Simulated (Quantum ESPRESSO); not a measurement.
**ZnS (F-43m): converging a phonon run**

Wanted: convergence of the phonon frequencies of ZnS (F-43m).

Calculated with Quantum ESPRESSO 7.5; DFT LDA, scalar-relativistic, plane waves, PseudoDojo norm-conserving pseudopotentials.

The database entry behind the starting cell differs from later determinations by our own check (about 0.1 % short), so it need not match the best structure at ambient conditions.

## Step 1: The starting structure

It takes space group F-43m (No. 216, cubic). Conventional cell: a = 5.404 Å, b = 5.404 Å, c = 5.404 Å, α = 90.00°, β = 90.00°, γ = 90.00°. Nearest to Zn lie 4 S at 2.34 Å. Nearest to S lie 4 Zn at 2.34 Å. Farther neighbours and most contacts between anions are not listed.

As a file:

```
Zn S
1.0
    -2.70200    0.00000    2.70200
     0.00000    2.70200    2.70200
    -2.70200    2.70200    0.00000
Zn S
1 1
Direct
  0.25000 0.25000 0.25000
  0.00000 0.00000 0.00000
```

## Step 2: A first look

A cheap run with smearing and empty bands tells whether the crystal has a gap, which decides between fixed occupations and smearing later on.

Input file probe.in:

```
 &control
    calculation='scf',
    prefix='x',
    outdir='./tmp',
    pseudo_dir='./pseudo',
    tprnfor=.true.,
    tstress=.true.,
    verbosity='high',
 /
 &system
    ibrav=2,
    celldm(1)=10.21207998,
    nat=2,
    ntyp=2,
    ecutwfc=92.0,
    occupations='smearing',
    smearing='gaussian',
    degauss=0.01,
 /
 &electrons
    conv_thr=1.0d-07,
    mixing_beta=0.7,
    electron_maxstep=100,
 /
ATOMIC_SPECIES
 Zn     65.3800  Zn.upf
 S      32.0600  S.upf
ATOMIC_POSITIONS crystal
 Zn     0.250000000   0.250000000   0.250000000
 S      0.000000000   0.000000000   0.000000000
K_POINTS automatic
 6 6 6 0 0 0
```

Launch:

```sh
$ OMP_NUM_THREADS=1 mpirun -n 8 pw.x -nk 8 -in probe.in > probe.out
```

What it wrote:

```text
[banners, grids, parts of the stress and lines that vanish by symmetry left out]
Program PWSCF v.7.5
     bravais-lattice index     =            2
     lattice parameter (alat)  =      10.2121  a.u.
[...]
kinetic-energy cutoff     =      92.0000  Ry
     charge density cutoff     =     368.0000  Ry
     scf convergence threshold =      1.0E-07
[...]
Exchange-correlation= SLA  PW   NOGX NOGC
                           (   1   4   0   0   0   0   0)
[...]
24 Sym. Ops. (no inversion) found
[...]
(     0          1          0      )
                  (     0          0          1      )
[...]
(  0.0000000  1.0000000  0.0000000 )
                  (  0.0000000  0.0000000  1.0000000 )
[...]
(     1          0         -1      )
                  (     0          0         -1      )
[...]
(  0.0000000  1.0000000  0.0000000 )
[...]
(    -1          0          1      )
                  (    -1          0          0      )
[...]
(  0.0000000  0.0000000  1.0000000 )
                  (  0.0000000 -1.0000000  0.0000000 )
[...]
number of k points=    16  Gaussian smearing, width (Ry)=  0.0100
[...]
End of self-consistent calculation
[...]
the Fermi energy is     8.2189 ev
!    total energy              =    -440.07798021 Ry
[...]
convergence has been achieved in   7 iterations
[...]
atom    1 type  1   force =     0.00000000    0.00000000    0.00000000
     atom    2 type  2   force =     0.00000000    0.00000000    0.00000000
[...]
Total force =     0.000000     Total SCF correction =     0.000000
[...]
total   stress  (Ry/bohr**3)                   (kbar)     P=      -43.80
[...]
XML data file, charge density, pseudopotentials, collected wavefunctions

   JOB DONE.
```

The job ended after 2.5 s (8 MPI ranks of Arm Neoverse V2, shared host; 19 s of CPU time).

Numbers from this step:

| Quantity | Value |
| --- | --- |
| volume per atom | 19.73 Å³ |
| pressure | -4.38 GPa |
| gap on the k-mesh | 1.857 eV |

A gap of 1.9 eV opens on this mesh, so the crystal is taken as an insulator; the start stands at -4.4 GPa.

## Step 3: Relaxing the cell and atoms

The relaxation runs at a cutoff a fifth above that of the response, since stress converges more slowly with the basis than frequencies do. Forces and stress are brought to rest with tight thresholds.

Input file relax.in:

```
 &control
    calculation='vc-relax',
    prefix='x',
    outdir='./tmp',
    pseudo_dir='./pseudo',
    tprnfor=.true.,
    tstress=.true.,
    forc_conv_thr=2.0d-05,
    etot_conv_thr=1.0d-07,
    nstep=40,
 /
 &system
    ibrav=2,
    celldm(1)=10.21207998,
    nat=2,
    ntyp=2,
    ecutwfc=110,
    occupations='fixed',
    nbnd=15,
 /
 &electrons
    conv_thr=1.0d-11,
    mixing_beta=0.7,
    electron_maxstep=100,
 /
 &ions
 /
 &cell
    press_conv_thr=0.2,
 /
ATOMIC_SPECIES
 Zn     65.3800  Zn.upf
 S      32.0600  S.upf
ATOMIC_POSITIONS crystal
 Zn     0.250000000   0.250000000   0.250000000
 S      0.000000000   0.000000000   0.000000000
K_POINTS automatic
 8 8 8 0 0 0
```

Launch:

```sh
$ OMP_NUM_THREADS=1 mpirun -n 8 pw.x -nk 8 -in relax.in > relax.out
```

What it wrote:

```text
[banners, grids, parts of the stress and lines that vanish by symmetry left out]
[banner, memory and clock lines left out]
Program PWSCF v.7.5

[...]
kinetic-energy cutoff     =     110.0000  Ry
     charge density cutoff     =     440.0000  Ry
     scf convergence threshold =      1.0E-11
[...]
energy convergence thresh.=      1.0E-07
     force convergence thresh. =      2.0E-05
     press convergence thresh. =      2.0E-01
     Exchange-correlation= SLA  PW   NOGX NOGC
                           (   1   4   0   0   0   0   0)
[...]
24 Sym. Ops. (no inversion) found
[...]
number of k points=    29
[...]
End of self-consistent calculation
[...]
highest occupied, lowest unoccupied level (ev):     7.0312    8.8894
!    total energy              =    -440.07824542 Ry
[...]
convergence has been achieved in  10 iterations
[...]
atom    1 type  1   force =     0.00000000    0.00000000    0.00000000
     atom    2 type  2   force =     0.00000000    0.00000000    0.00000000
     Total force =     0.000000     Total SCF correction =     0.000000
[...]
total   stress  (Ry/bohr**3)                   (kbar)     P=      -44.49
[...]
number of bfgs steps    =   0
[...]
CELL_PARAMETERS (alat= 10.21207998)
[...]
ATOMIC_POSITIONS (crystal)
Zn               0.2500000000        0.2500000000        0.2500000000
S                0.0000000000        0.0000000000        0.0000000000
[...]
New effective cutoffs (rho, wfc):  445.84  111.68
[...]
End of self-consistent calculation
[...]
highest occupied, lowest unoccupied level (ev):     7.3660    9.3241
!    total energy              =    -440.07974803 Ry
[...]
convergence has been achieved in   8 iterations
[...]
atom    1 type  1   force =    -0.00000000    0.00000000    0.00000000
     atom    2 type  2   force =     0.00000000    0.00000000    0.00000000
     Total force =     0.000000     Total SCF correction =     0.000000
[...]
total   stress  (Ry/bohr**3)                   (kbar)     P=      -28.94
[...]
number of bfgs steps    =   1
[...]
CELL_PARAMETERS (alat= 10.21207998)
[...]
ATOMIC_POSITIONS (crystal)
Zn               0.2500000000        0.2500000000        0.2500000000
S               -0.0000000000        0.0000000000       -0.0000000000
[...]
New effective cutoffs (rho, wfc):  456.21  114.27
[...]
End of self-consistent calculation
[...]
highest occupied, lowest unoccupied level (ev):     7.8897   10.0016
!    total energy              =    -440.08070375 Ry
[...]
convergence has been achieved in   9 iterations
[...]
atom    1 type  1   force =     0.00000000   -0.00000000    0.00000000
     atom    2 type  2   force =    -0.00000000    0.00000000   -0.00000000
     Total force =     0.000000     Total SCF correction =     0.000000
[...]
total   stress  (Ry/bohr**3)                   (kbar)     P=       -2.08
[...]
number of bfgs steps    =   2
[...]
CELL_PARAMETERS (alat= 10.21207998)
[...]
ATOMIC_POSITIONS (crystal)
[...]
New effective cutoffs (rho, wfc):  457.01  114.47
[...]
End of self-consistent calculation
[...]
highest occupied, lowest unoccupied level (ev):     7.9304   10.0541
!    total energy              =    -440.08070811 Ry
[...]
convergence has been achieved in   8 iterations
[...]
atom    1 type  1   force =    -0.00000000   -0.00000000   -0.00000000
     atom    2 type  2   force =    -0.00000000    0.00000000    0.00000000
     Total force =     0.000000     Total SCF correction =     0.000000
[...]
total   stress  (Ry/bohr**3)                   (kbar)     P=        0.14
[...]
number of bfgs steps    =   3
[...]
CELL_PARAMETERS (alat= 10.21207998)
[...]
ATOMIC_POSITIONS (crystal)
[...]
New effective cutoffs (rho, wfc):  456.96  114.46
[...]
End of self-consistent calculation
[...]
highest occupied, lowest unoccupied level (ev):     7.9278   10.0508
!    total energy              =    -440.08070813 Ry
[...]
convergence has been achieved in   5 iterations
[...]
atom    1 type  1   force =     0.00000000    0.00000000    0.00000000
     atom    2 type  2   force =    -0.00000000   -0.00000000   -0.00000000
     Total force =     0.000000     Total SCF correction =     0.000000
[...]
total   stress  (Ry/bohr**3)                   (kbar)     P=       -0.00
[...]
bfgs converged in   5 scf cycles and   4 bfgs steps
[...]
End of BFGS Geometry Optimization
     Final enthalpy           =    -440.0807081305 Ry
     File ./tmp/x.bfgs deleted, as requested
[...]
CELL_PARAMETERS (alat= 10.21207998)
[...]
ATOMIC_POSITIONS (crystal)
Zn               0.2500000000        0.2500000000        0.2500000000
S                0.0000000000        0.0000000000       -0.0000000000
[...]
Final scf calculation at the relaxed structure.
[...]
kinetic-energy cutoff     =     110.0000  Ry
     charge density cutoff     =     440.0000  Ry
     scf convergence threshold =      1.0E-13
[...]
press convergence thresh. =      2.0E-01
     Exchange-correlation= SLA  PW   NOGX NOGC
                           (   1   4   0   0   0   0   0)
[...]
24 Sym. Ops. (no inversion) found
[...]
number of k points=    29
[...]
End of self-consistent calculation
[...]
highest occupied, lowest unoccupied level (ev):     7.9278   10.0508
!    total energy              =    -440.08070450 Ry
[...]
convergence has been achieved in  12 iterations
[...]
atom    1 type  1   force =    -0.00000000   -0.00000000   -0.00000000
     atom    2 type  2   force =     0.00000000    0.00000000    0.00000000
     Total force =     0.000000     Total SCF correction =     0.000000
[...]
total   stress  (Ry/bohr**3)                   (kbar)     P=       -0.00
[...]
XML data file, charge density, pseudopotentials, collected wavefunctions
```

Run time: 29 s. Hardware: 8 MPI ranks; 3.8 min of CPU time.

Step by step:

| step | energy less that of the first step (eV) | largest force (eV/Å) | pressure (GPa) | volume (Å³) |
| --- | --- | --- | --- | --- |
| 1 | 0.0000 | 0.0000 | -4.45 | 39.45 |
| 2 | -0.0204 | 0.0000 | -2.89 | 38.57 |
| 3 | -0.0334 | 0.0000 | -0.21 | 37.26 |
| 4 | -0.0335 | 0.0000 | 0.01 | 37.16 |
| 5 | -0.0335 | 0.0000 | 0.00 | 37.17 |
| 6 | -0.0335 | 0.0000 | 0.00 | 37.17 |

| conventional cell, symmetrised | before | after | change |
| --- | --- | --- | --- |
| a (Å) | 5.404 | 5.298 | -2.0 % |
| b (Å) | 5.404 | 5.298 | -2.0 % |
| c (Å) | 5.404 | 5.298 | -2.0 % |
| volume (Å³/atom) | 19.73 | 18.58 | -5.8 % |

The relaxed structure:

```cif
data_structure
_symmetry_space_group_name_H-M 'P 1'
_symmetry_Int_Tables_number 1
_cell_length_a 3.7459
_cell_length_b 3.7459
_cell_length_c 3.7459
_cell_angle_alpha 60.000
_cell_angle_beta 60.000
_cell_angle_gamma 60.000
_cell_volume 37.17
loop_
_atom_site_label
_atom_site_type_symbol
_atom_site_fract_x
_atom_site_fract_y
_atom_site_fract_z
_atom_site_occupancy
Zn1 Zn 0.25000 0.25000 0.25000 1
S2 S 0.00000 0.00000 0.00000 1
```

The last row of the table of steps is pw.x's closing run on a basis chosen anew for the final cell, so its energy can jump.

This step gave:

| Item | Value |
| --- | --- |
| volume per atom | 18.58 Å³ |
| pressure | 0 GPa |
| gap on the k-mesh | 2.123 eV |

The volume changes by -5.8 % from the cell with which this run began.

## Step 4: Self-consistent run for the response

The response is built on this ground state, so it is converged far tighter than an energy would need. With a gap, occupations are fixed, which also allows the response to an electric field.

Input file scf.in:

```
 &control
    calculation='scf',
    prefix='x',
    outdir='./tmp',
    pseudo_dir='./pseudo',
    tprnfor=.true.,
    tstress=.true.,
 /
 &system
    ibrav=2,
    celldm(1)=10.01085497,
    nat=2,
    ntyp=2,
    ecutwfc=92.0,
    occupations='fixed',
    nbnd=15,
 /
 &electrons
    conv_thr=1.0d-12,
    mixing_beta=0.7,
    electron_maxstep=100,
 /
ATOMIC_SPECIES
 Zn     65.3800  Zn.upf
 S      32.0600  S.upf
ATOMIC_POSITIONS crystal
 Zn     0.250000000   0.250000000   0.250000000
 S      0.000000000   0.000000000   0.000000000
K_POINTS automatic
 8 8 8 0 0 0
```

Launch:

```sh
$ OMP_NUM_THREADS=1 mpirun -n 8 pw.x -nk 8 -in scf.in > scf.out
```

What it wrote:

```text
[banners, grids, parts of the stress and lines that vanish by symmetry left out]
[banner, memory and clock lines left out]
Program PWSCF v.7.5

[...]
kinetic-energy cutoff     =      92.0000  Ry
     charge density cutoff     =     368.0000  Ry
     scf convergence threshold =      1.0E-12
[...]
Exchange-correlation= SLA  PW   NOGX NOGC
                           (   1   4   0   0   0   0   0)
[...]
24 Sym. Ops. (no inversion) found
[...]
number of k points=    29
[...]
End of self-consistent calculation
[...]
highest occupied, lowest unoccupied level (ev):     7.9279   10.0508
!    total energy              =    -440.08069255 Ry
[...]
convergence has been achieved in  11 iterations
[...]
atom    1 type  1   force =     0.00000000    0.00000000   -0.00000000
     atom    2 type  2   force =     0.00000000    0.00000000   -0.00000000
     Total force =     0.000000     Total SCF correction =     0.000000
[...]
total   stress  (Ry/bohr**3)                   (kbar)     P=       -0.01
[...]
XML data file, charge density, pseudopotentials, collected wavefunctions
```

Wall time 4.9 s (8 MPI ranks).

Numbers from this step:

```
pressure : -0.001 GPa
```

The cell stands at -0.001 GPa, close enough for phonons.

(Continued in part 2 of 4.)

[Host names and launcher messages were left out of these logs when they were recorded.]

[Logs are printed without paths, hosts, clocks, repeated set-up lines and the standing remarks that a program may print on its own settings, such as how far it seeks lower states.]

[Hosts, paths, dates, database ids (printed as entryN), source tags and the programs' standing remarks are cut or masked in the printed files.]
